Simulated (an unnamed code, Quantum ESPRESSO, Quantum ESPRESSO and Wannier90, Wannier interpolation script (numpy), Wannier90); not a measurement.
## Spin Hall response of CdAg

How well does CdAg turn a charge current into a spin current?

Program: Quantum ESPRESSO and Wannier90. Level of theory: PBE, plane waves, spinors with spin–orbit coupling; Wannier interpolation. Results are calculated unless marked as measured.

### Step 1. Starting point

Symmetry: R-3m, No. 166, trigonal system. The conventional cell has a = 3.021 Å, b = 3.021 Å, c = 14.350 Å, α = 90.00°, β = 90.00°, γ = 120.00°. Nearest to Cd lie 6 Ag at 2.96 Å and 6 Cd at 3.02 Å. Nearest to Ag lie 6 Cd at 2.96 Å and 6 Ag at 3.02 Å. Farther neighbours are not listed.

The cell is taken from the Materials Project. The cell comes from a database of computed structures and need not be a phase that has been made.

### Step 2. Self-consistent run

A spin Hall current needs spin–orbit coupling here, so the states are spinors from the start. The run fixes the density and the energy scale for the windows of the Wannier step.

scf.in

```
&control
  calculation = 'scf', prefix = 'w', outdir = './tmp', pseudo_dir = './pseudo'
/
&system
  ibrav = 0, nat = 2, ntyp = 2
  ecutwfc = 87
  occupations = 'smearing', smearing = 'fd', degauss = 0.003675
  nbnd = 55
  noncolin = .true., lspinorb = .true.
/
&electrons
  conv_thr = 1e-09, mixing_beta = 0.4, mixing_mode = 'plain', electron_maxstep = 100
/
CELL_PARAMETERS angstrom
 1.51070472 0.87220578 4.78338917
 -1.51070472 0.87220578 4.78338917
 0.00000000 -1.74441156 4.78338917
ATOMIC_SPECIES
 Cd 1.0 Cd.upf
 Ag 1.0 Ag.upf
ATOMIC_POSITIONS crystal
 Cd 0.50000000 0.50000000 0.50000000
 Ag 0.00000000 0.00000000 0.00000000
K_POINTS automatic
 8 8 8 0 0 0
```

Launch:

```bash
> OMP_NUM_THREADS=1 mpirun -n 2 pw.x -nk 2 -in scf.in > scf.out
```

The program printed:

```text
[excerpt: banner, timings and solver notes left out]
Program PWSCF v.7.5 starts
     bravais-lattice index     =            0
     lattice parameter (alat)  =       9.6216  a.u.
     unit-cell volume          =     255.2008 (a.u.)^3
     number of atoms/cell      =            2
     number of atomic types    =            2
     number of electrons       =        39.00
     number of Kohn-Sham states=           55
     kinetic-energy cutoff     =      87.0000  Ry
     charge density cutoff     =     348.0000  Ry
     scf convergence threshold =      1.0E-09
     mixing beta               =       0.4000
     number of iterations used =            8  plain     mixing
     Exchange-correlation= PBE
                           (   1   4   3   4   0   0   0)
     Non magnetic calculation with spin-orbit
     celldm(1)=   9.621617  celldm(2)=   0.000000  celldm(3)=   0.000000
     celldm(4)=   0.000000  celldm(5)=   0.000000  celldm(6)=   0.000000
     crystal axes: (cart. coord. in units of alat)
               a(1) = (   0.296709   0.171305   0.939478 )
               a(2) = (  -0.296709   0.171305   0.939478 )
               a(3) = (   0.000000  -0.342610   0.939478 )
     reciprocal axes: (cart. coord. in units 2 pi/alat)
               b(1) = (  1.685154  0.972924  0.354807 )
               b(2) = ( -1.685154  0.972924  0.354807 )
               b(3) = (  0.000000 -1.945848  0.354807 )
     PseudoPot. # 1 for Cd read from file:
     ./pseudo/Cd.upf
     Pseudo is Norm-conserving + core correction, Zval = 20.0
     Generated using ONCVPSP code by D. R. Hamann
     PseudoPot. # 2 for Ag read from file:
     ./pseudo/Ag.upf
     Pseudo is Norm-conserving + core correction, Zval = 19.0
     Generated using ONCVPSP code by D. R. Hamann
     atomic species   valence    mass     pseudopotential
     Cd               20.00     1.00000     Cd( 1.00)
     Ag               19.00     1.00000     Ag( 1.00)
     12 Sym. Ops., with inversion, found
   Cartesian axes
     site n.     atom                  positions (alat units)
         1        Cd     tau(   1) = (   0.0000000   0.0000000   1.4092167  )
         2        Ag     tau(   2) = (   0.0000000   0.0000000   0.0000000  )
     number of k points=    65  Fermi-Dirac smearing, width (Ry)=  0.0037
                       cart. coord. in units 2pi/alat
        k(    1) = (   0.0000000   0.0000000   0.0000000), wk =   0.0019531
        k(    2) = (   0.0000000  -0.2432310   0.0443509), wk =   0.0117188
[... cut ...]
   -45.8144 -45.8144 -42.7834 -42.7834 -37.7142 -37.7142 -37.6418 -37.6418
     6.8384   6.8384   6.9731   6.9731   7.5939   7.5939   7.7397   7.7397
     8.0055   8.0055   9.4919   9.4919  10.4928  10.4928  11.4373  11.4373
    11.6094  11.6094  11.9781  11.9781  12.3427  12.3427  12.5530  12.5530
    25.0967  25.0967  26.7642  26.7642  27.6438  27.6438  29.3486  29.3486
    30.3726  30.3726  31.7783  31.7783  33.1415  33.1415  34.4802
          k = 1.4745 0.6081-0.1774 (  3494 PWs)   bands (ev):
   -86.5644 -86.5644 -75.7830 -75.7830 -51.6555 -51.6555 -45.8402 -45.8402
   -45.8157 -45.8157 -42.7886 -42.7886 -37.7175 -37.7175 -37.6541 -37.6541
     6.8998   6.8998   6.9878   6.9878   7.5217   7.5217   7.8062   7.8062
     7.9209   7.9209   9.9166   9.9166  10.9888  10.9888  11.4028  11.4028
    11.9020  11.9020  12.2955  12.2955  12.4993  12.4993  12.7237  12.7237
    25.2589  25.2589  25.4367  25.4367  26.4561  26.4561  26.6589  26.6589
    29.9858  29.9858  30.2061  30.2061  32.9661  32.9661  33.3895
          k = 0.0000 0.0000-0.5322 (  3488 PWs)   bands (ev):
   -86.5656 -86.5656 -75.7853 -75.7853 -51.6504 -51.6504 -45.8273 -45.8273
   -45.8133 -45.8133 -42.7803 -42.7803 -37.7125 -37.7125 -37.6344 -37.6344
     6.7473   6.7473   6.9477   6.9477   7.5537   7.5537   7.8293   7.8293
     8.0979   8.0979   9.4147   9.4147  10.0282  10.0282  11.3500  11.3500
    11.4106  11.4106  11.9014  11.9014  12.3040  12.3040  12.5197  12.5197
    25.4729  25.4729  25.8345  25.8345  30.8768  30.8768  31.6265  31.6265
    31.7232  31.7232  32.2492  32.2492  32.6350  32.6350  32.8637
     the Fermi energy is    16.4778 ev
!    total energy              =    -660.62203530 Ry
     estimated scf accuracy    <          2.9E-11 Ry
     smearing contrib. (-TS)   =      -0.00038340 Ry
     internal energy E=F+TS    =    -660.62165191 Ry
     The total energy is F=E-TS. E is the sum of the following terms:
     one-electron contribution =    -294.54813551 Ry
     hartree contribution      =     165.08566935 Ry
     xc contribution           =     -94.79592104 Ry
     ewald contribution        =    -436.36326471 Ry
     convergence has been achieved in  10 iterations
     XML data file, charge density, pseudopotentials, collected wavefunctions
     Called by init_run:
     Called by electrons:
     Called by c_bands:
     Called by *egterg:
     Called by h_psi:
                                        0.00s GPU  (    1349 calls)
     General routines
     Parallel routines
=------------------------------------------------------------------------------=
   JOB DONE.
=------------------------------------------------------------------------------=
=------------------------------------------------------------------------------=
   JOB DONE.
=------------------------------------------------------------------------------=
```

Elapsed: 7.8 min, on 2 MPI ranks of Arm Neoverse V1, shared host.

Read from the output:

| Property | Result |
| --- | --- |
| Fermi energy | 16.48 eV |

The run, held to time reversal, converged; its Fermi energy lies at 16.48 eV on this program's zero.

### Step 3. Reference path

A path that lies mostly off the mesh serves as the test of the interpolation.

bands.in

```
&control
  calculation = 'bands', prefix = 'w', outdir = './tmp', pseudo_dir = './pseudo', verbosity = 'low'
/
&system
  ibrav = 0, nat = 2, ntyp = 2
  ecutwfc = 87
  occupations = 'smearing', smearing = 'fd', degauss = 0.003675
  nbnd = 55
  noncolin = .true., lspinorb = .true.
/
&electrons
  conv_thr = 1e-09, mixing_beta = 0.4, mixing_mode = 'plain', electron_maxstep = 100, diago_full_acc = .true.
/
CELL_PARAMETERS angstrom
 1.51070472 0.87220578 4.78338917
 -1.51070472 0.87220578 4.78338917
 0.00000000 -1.74441156 4.78338917
ATOMIC_SPECIES
 Cd 1.0 Cd.upf
 Ag 1.0 Ag.upf
ATOMIC_POSITIONS crystal
 Cd 0.50000000 0.50000000 0.50000000
 Ag 0.00000000 0.00000000 0.00000000
K_POINTS crystal_b
6
 0.00000000 0.00000000 0.00000000 10
 0.50000000 0.50000000 0.50000000 10
 0.81116795 0.18883205 0.50000000 10
 0.50000000 -0.18883205 0.18883205 10
 0.50000000 0.00000000 -0.00000000 10
 0.00000000 0.00000000 0.00000000 10
```

Launch:

```bash
> OMP_NUM_THREADS=1 mpirun -n 2 pw.x -nk 2 -in bands.in > bands.out
```

The program printed:

```text
[excerpt: banner, timings and solver notes left out]
[banner, memory and clock lines left out]
     bravais-lattice index     =            0
     lattice parameter (alat)  =       9.6216  a.u.
     unit-cell volume          =     255.2008 (a.u.)^3
     number of atoms/cell      =            2
     number of atomic types    =            2
     number of electrons       =        39.00
     number of Kohn-Sham states=           55
     kinetic-energy cutoff     =      87.0000  Ry
     charge density cutoff     =     348.0000  Ry
     Exchange-correlation= PBE
[...]
-86.5661 -86.5661 -75.7854 -75.7854 -51.6507 -51.6507 -45.8276 -45.8276
   -45.8140 -45.8140 -42.7802 -42.7802 -37.7122 -37.7122 -37.6345 -37.6345
     6.7134   6.7134   6.9299   6.9299   7.5289   7.5289   7.7113   7.7113
     7.8913   7.8913   8.0405   8.0405  10.7642  10.7642  11.4755  11.4755
    11.9601  11.9601  12.3616  12.3616  12.6119  12.6119  14.9891  14.9891
    17.8962  17.8962  29.9179  29.9179  30.6045  30.6045  31.1594  31.1594
    31.1695  31.1695  33.3310  33.3310  33.7017  33.7017  34.6151
     XML data file, pseudopotentials, collected wavefunctions
                                        0.00s GPU  (     987 calls)
                                        0.00s GPU  (     987 calls)
```

It took 4.1 min on 2 MPI ranks; 8.3 min of CPU time.

### Step 4. States on the Wannier mesh

This interface needs every point of a uniform mesh, without symmetry, and many empty states for the outer window.

nscf.in

```
&control
  calculation = 'nscf', prefix = 'w', outdir = './tmp', pseudo_dir = './pseudo', verbosity = 'low'
/
&system
  ibrav = 0, nat = 2, ntyp = 2
  ecutwfc = 87
  occupations = 'smearing', smearing = 'fd', degauss = 0.003675
  nbnd = 90
  noncolin = .true., lspinorb = .true.
  nosym = .true., noinv = .true.
/
&electrons
  conv_thr = 1e-09, mixing_beta = 0.4, mixing_mode = 'plain', electron_maxstep = 100, diago_full_acc = .true.
/
CELL_PARAMETERS angstrom
 1.51070472 0.87220578 4.78338917
 -1.51070472 0.87220578 4.78338917
 0.00000000 -1.74441156 4.78338917
ATOMIC_SPECIES
 Cd 1.0 Cd.upf
 Ag 1.0 Ag.upf
ATOMIC_POSITIONS crystal
 Cd 0.50000000 0.50000000 0.50000000
 Ag 0.00000000 0.00000000 0.00000000
K_POINTS crystal
125
 0.0000000000 0.0000000000 0.0000000000 0.00800000
 0.0000000000 0.0000000000 0.2000000000 0.00800000
 0.0000000000 0.0000000000 0.4000000000 0.00800000
 ... (the rest of the uniform mesh)
```

Launch:

```bash
> OMP_NUM_THREADS=1 mpirun -n 2 pw.x -nk 2 -in nscf.in > nscf.out
```

The program printed:

```text
[excerpt: banner, timings and solver notes left out]
[banner, memory and clock lines left out]
     bravais-lattice index     =            0
     lattice parameter (alat)  =       9.6216  a.u.
     unit-cell volume          =     255.2008 (a.u.)^3
     number of atoms/cell      =            2
     number of atomic types    =            2
     number of electrons       =        39.00
     number of Kohn-Sham states=           90
     kinetic-energy cutoff     =      87.0000  Ry
     charge density cutoff     =     348.0000  Ry
[...]
Dense  grid:    27995 G-vectors     FFT dimensions: (  60,  60,  60)
     The potential is recalculated from file :
     ./tmp/w.save/charge-density
     Starting wfcs are   40 randomized atomic wfcs +   50 random wfcs
     Band Structure Calculation
     End of band structure calculation
     Number of k-points >= 100: set verbosity='high' to print the bands.
     the Fermi energy is    16.3806 ev
     (compare with:    16.4778 eV, computed in scf)
     XML data file, pseudopotentials, collected wavefunctions
                                        0.00s GPU  (    2744 calls)
                                        0.00s GPU  (    2744 calls)
```

Elapsed: 22 min, on 2 MPI ranks.

### Step 5. The interface to Wannier90

Overlaps between neighbouring points give spreads and the position operator; the spin matrices serve the spin current.

pw2wan.in

```
&inputpp
  outdir = './tmp', prefix = 'w', seedname = 'w'
  write_mmn = .true., write_amn = .true., write_spn = .true., spn_formatted = .true.
/
```

Launch:

```bash
> OMP_NUM_THREADS=1 mpirun -n 2 pw2wannier90.x -in pw2wan.in > pw2wannier90.out
```

The program printed:

```text
[excerpt: banner, timings and solver notes left out]
[banner, memory and clock lines left out]
     Reading nscf_save data
     ./tmp/w.save/
     IMPORTANT: XC functional enforced from input :
     Exchange-correlation= PBE
                           (   1   4   3   4   0   0   0)
     Any further DFT definition will be discarded
     Please, verify this is what you really want
     Reading collected, re-writing distributed wavefunctions
      Spin CASE ( non-collinear )
  Wannier mode is: standalone
  -----------------
  *** Reading nnkp
  -----------------
[...]
0.000000    0.000000    1.409217  1  1  1    1.000000
[... cut ...]
  *** Compute  A projections
  Number of local k points =      125
  AMN calculated
  ---------------
  *** Compute  M
  ---------------
  Number of local k points =      125
  MMN calculated
  ------------------
  *** Compute  Spin
  ------------------
  Number of local k points =      125
  SPIN calculated
  *** Orbital terms are not computed
  *** SHC terms are not computed
  ----------------
  *** Write bands
  ----------------
  *** Plot info is not printed
  *** Parity info is not printed
  ------------
  *** Stop pp
  ------------
     Internal routines:
     Internal routines:
```

It took 3.1 min on 2 MPI ranks; 6.2 min of CPU time.

### Step 6. Wannier90

Wannier90 first disentangles the subspace, then fixes the gauge.

w.win

```
num_wann = 36
num_bands = 74
exclude_bands = 1-16
dis_win_max = 52.47
dis_froz_max = 19.48
dis_num_iter = 200
dis_conv_tol = 1e-7
dis_mix_ratio = 0.8
num_iter = 200
conv_tol = 1e-6
conv_window = 4
num_print_cycles = 50
guiding_centres = true
spinors = true
spn_formatted = true
write_u_matrices = true
begin projections
f=0.500000,0.500000,0.500000:s;p;d
f=0.000000,0.000000,0.000000:s;p;d
end projections
begin unit_cell_cart
ang
 1.51070472 0.87220578 4.78338917
 -1.51070472 0.87220578 4.78338917
 0.00000000 -1.74441156 4.78338917
end unit_cell_cart
begin atoms_frac
Cd 0.50000000 0.50000000 0.50000000
Ag 0.00000000 0.00000000 0.00000000
end atoms_frac
mp_grid = 5 5 5
begin kpoints
 0.0000000000 0.0000000000 0.0000000000
 0.0000000000 0.0000000000 0.2000000000
 0.0000000000 0.0000000000 0.4000000000
 ... (the rest of the uniform mesh)
end kpoints
```

Launch:

```bash
> OMP_NUM_THREADS=1 mpirun -n 2 wannier90.x w > wannier90.out
```

The program printed:

```text
[excerpt: banners, tables of k-points and intermediate centres left out]
                                    SYSTEM
                                    ------
                              Lattice Vectors (Ang)
                    a_1     1.510705   0.872206   4.783389
                    a_2    -1.510705   0.872206   4.783389
                    a_3     0.000000  -1.744412   4.783389
                   Unit Cell Volume:      37.81686  (Ang^3)
                        Reciprocal-Space Vectors (Ang^-1)
                    b_1     2.079554   1.200631   0.437848
                    b_2    -2.079554   1.200631   0.437848
                    b_3    -0.000000  -2.401263   0.437848
 *----------------------------------------------------------------------------*
 |   Site       Fractional Coordinate          Cartesian Coordinate (Ang)     |
 +----------------------------------------------------------------------------+
 | cd   1   0.50000   0.50000   0.50000   |    0.00000   0.00000   7.17508    |
 | ag   1   0.00000   0.00000   0.00000   |    0.00000   0.00000   0.00000    |
 *----------------------------------------------------------------------------*
                                ------------
                                K-POINT GRID
                                ------------
             Grid size =  5 x  5 x  5      Total points =  125
 *---------------------------------- MAIN ------------------------------------*
 |  Number of Wannier Functions               :                36             |
 |  Number of Objective Wannier Functions     :                36             |
 |  Number of input Bloch states              :                74             |
[... cut ...]
  WF centre and spread    4  (  0.181996, -0.211795,  6.560245 )     1.18850317
  WF centre and spread    5  ( -0.668526, -0.126784,  7.253554 )     1.06635614
  WF centre and spread    6  ( -0.709991, -0.088374,  7.255830 )     1.14886736
  WF centre and spread    7  (  0.062933,  0.697623,  7.160439 )     1.11354632
  WF centre and spread    8  (  0.196769,  0.690363,  7.256641 )     1.12958124
  WF centre and spread    9  ( -0.011569,  0.019081,  7.651864 )     0.97306831
  WF centre and spread   10  (  0.001907, -0.007314,  7.410810 )     0.76639933
  WF centre and spread   11  ( -0.034836, -0.004836,  7.099994 )     0.58380555
  WF centre and spread   12  ( -0.097473, -0.008707,  7.097968 )     0.62249786
  WF centre and spread   13  (  0.001682,  0.045491,  7.149807 )     0.55730657
  WF centre and spread   14  (  0.006745,  0.119300,  7.081176 )     0.66672836
  WF centre and spread   15  ( -0.010818, -0.417890,  7.218700 )     0.87753154
  WF centre and spread   16  (  0.213006, -0.041411,  7.186953 )     0.76102466
  WF centre and spread   17  ( -0.027053,  0.095309,  7.181539 )     0.59993064
  WF centre and spread   18  ( -0.108317,  0.061097,  7.182215 )     0.62679515
  WF centre and spread   19  (  0.235335, -0.165947,  0.687747 )     1.16763895
  WF centre and spread   20  (  0.156426,  0.281562, -0.668543 )     1.16361541
  WF centre and spread   21  (  0.239076, -0.217061, -0.662492 )     1.15691918
  WF centre and spread   22  (  0.184850,  0.264458,  0.667091 )     1.16664980
  WF centre and spread   23  ( -0.716672, -0.124645,  0.031266 )     1.18850941
  WF centre and spread   24  ( -0.720097,  0.064124, -0.029764 )     1.19920513
  WF centre and spread   25  (  0.100680,  0.711822, -0.117772 )     1.18797634
  WF centre and spread   26  (  0.128100, -0.713789,  0.066655 )     1.17181993
  WF centre and spread   27  (  0.272173, -0.184205, -0.004196 )     0.94753209
  WF centre and spread   28  (  0.123218,  0.267044, -0.000745 )     0.90320238
  WF centre and spread   29  ( -0.136708, -0.007639, -0.038661 )     0.74690339
  WF centre and spread   30  ( -0.113347,  0.005554,  0.041434 )     0.71687449
  WF centre and spread   31  (  0.005803,  0.125371,  0.081354 )     0.73777591
  WF centre and spread   32  (  0.008802, -0.150992, -0.049782 )     0.77056289
  WF centre and spread   33  (  0.062323, -0.243457,  0.012303 )     0.90811781
  WF centre and spread   34  (  0.348608,  0.004515, -0.020020 )     0.93945016
  WF centre and spread   35  ( -0.071993,  0.114910,  0.006160 )     0.73234261
  WF centre and spread   36  ( -0.123061, -0.033630, -0.003979 )     0.72251428
  Sum of centres and spreads ( -0.020094,  0.003727,129.140810 )    33.60633271
         Spreads (Ang^2)       Omega I      =    25.656272383
        ================       Omega D      =     0.018687367
                               Omega OD     =     7.931372961
    Final Spread (Ang^2)       Omega Total  =    33.606332711
 Writing checkpoint file w.chk... done
 *---------------------------------------------------------------------------*
 |                               PLOTTING                                    |
 *---------------------------------------------------------------------------*
 *===========================================================================*
 *===========================================================================*
 All done: wannier90 exiting
```

Read from the output:

| Quantity | Value |
| --- | --- |
| gauge-invariant spread | 25.66 Å² |
| diagonal spread | 0.01869 Å² |
| off-diagonal spread | 7.931 Å² |
| total spread | 33.61 Å² |

[end of part 1 of 2]

[Logs and program files are shortened in this print: banners, set-up blocks, solver, clock and traceback lines can be left out without a mark of their own.]

[Logs are printed without paths, hosts, clocks, repeated set-up lines and the standing remarks that a program may print on its own settings, such as how far it seeks lower states.]

[Hosts, paths, dates, database ids (printed as entryN), source tags and the programs' standing remarks are cut or masked in the printed files.]

[Where a cell is said to come from a database of computed structures, the database is the Materials Project.]

[Lattice constants of own cells that a recipe calls measured were typed without a cited source.]
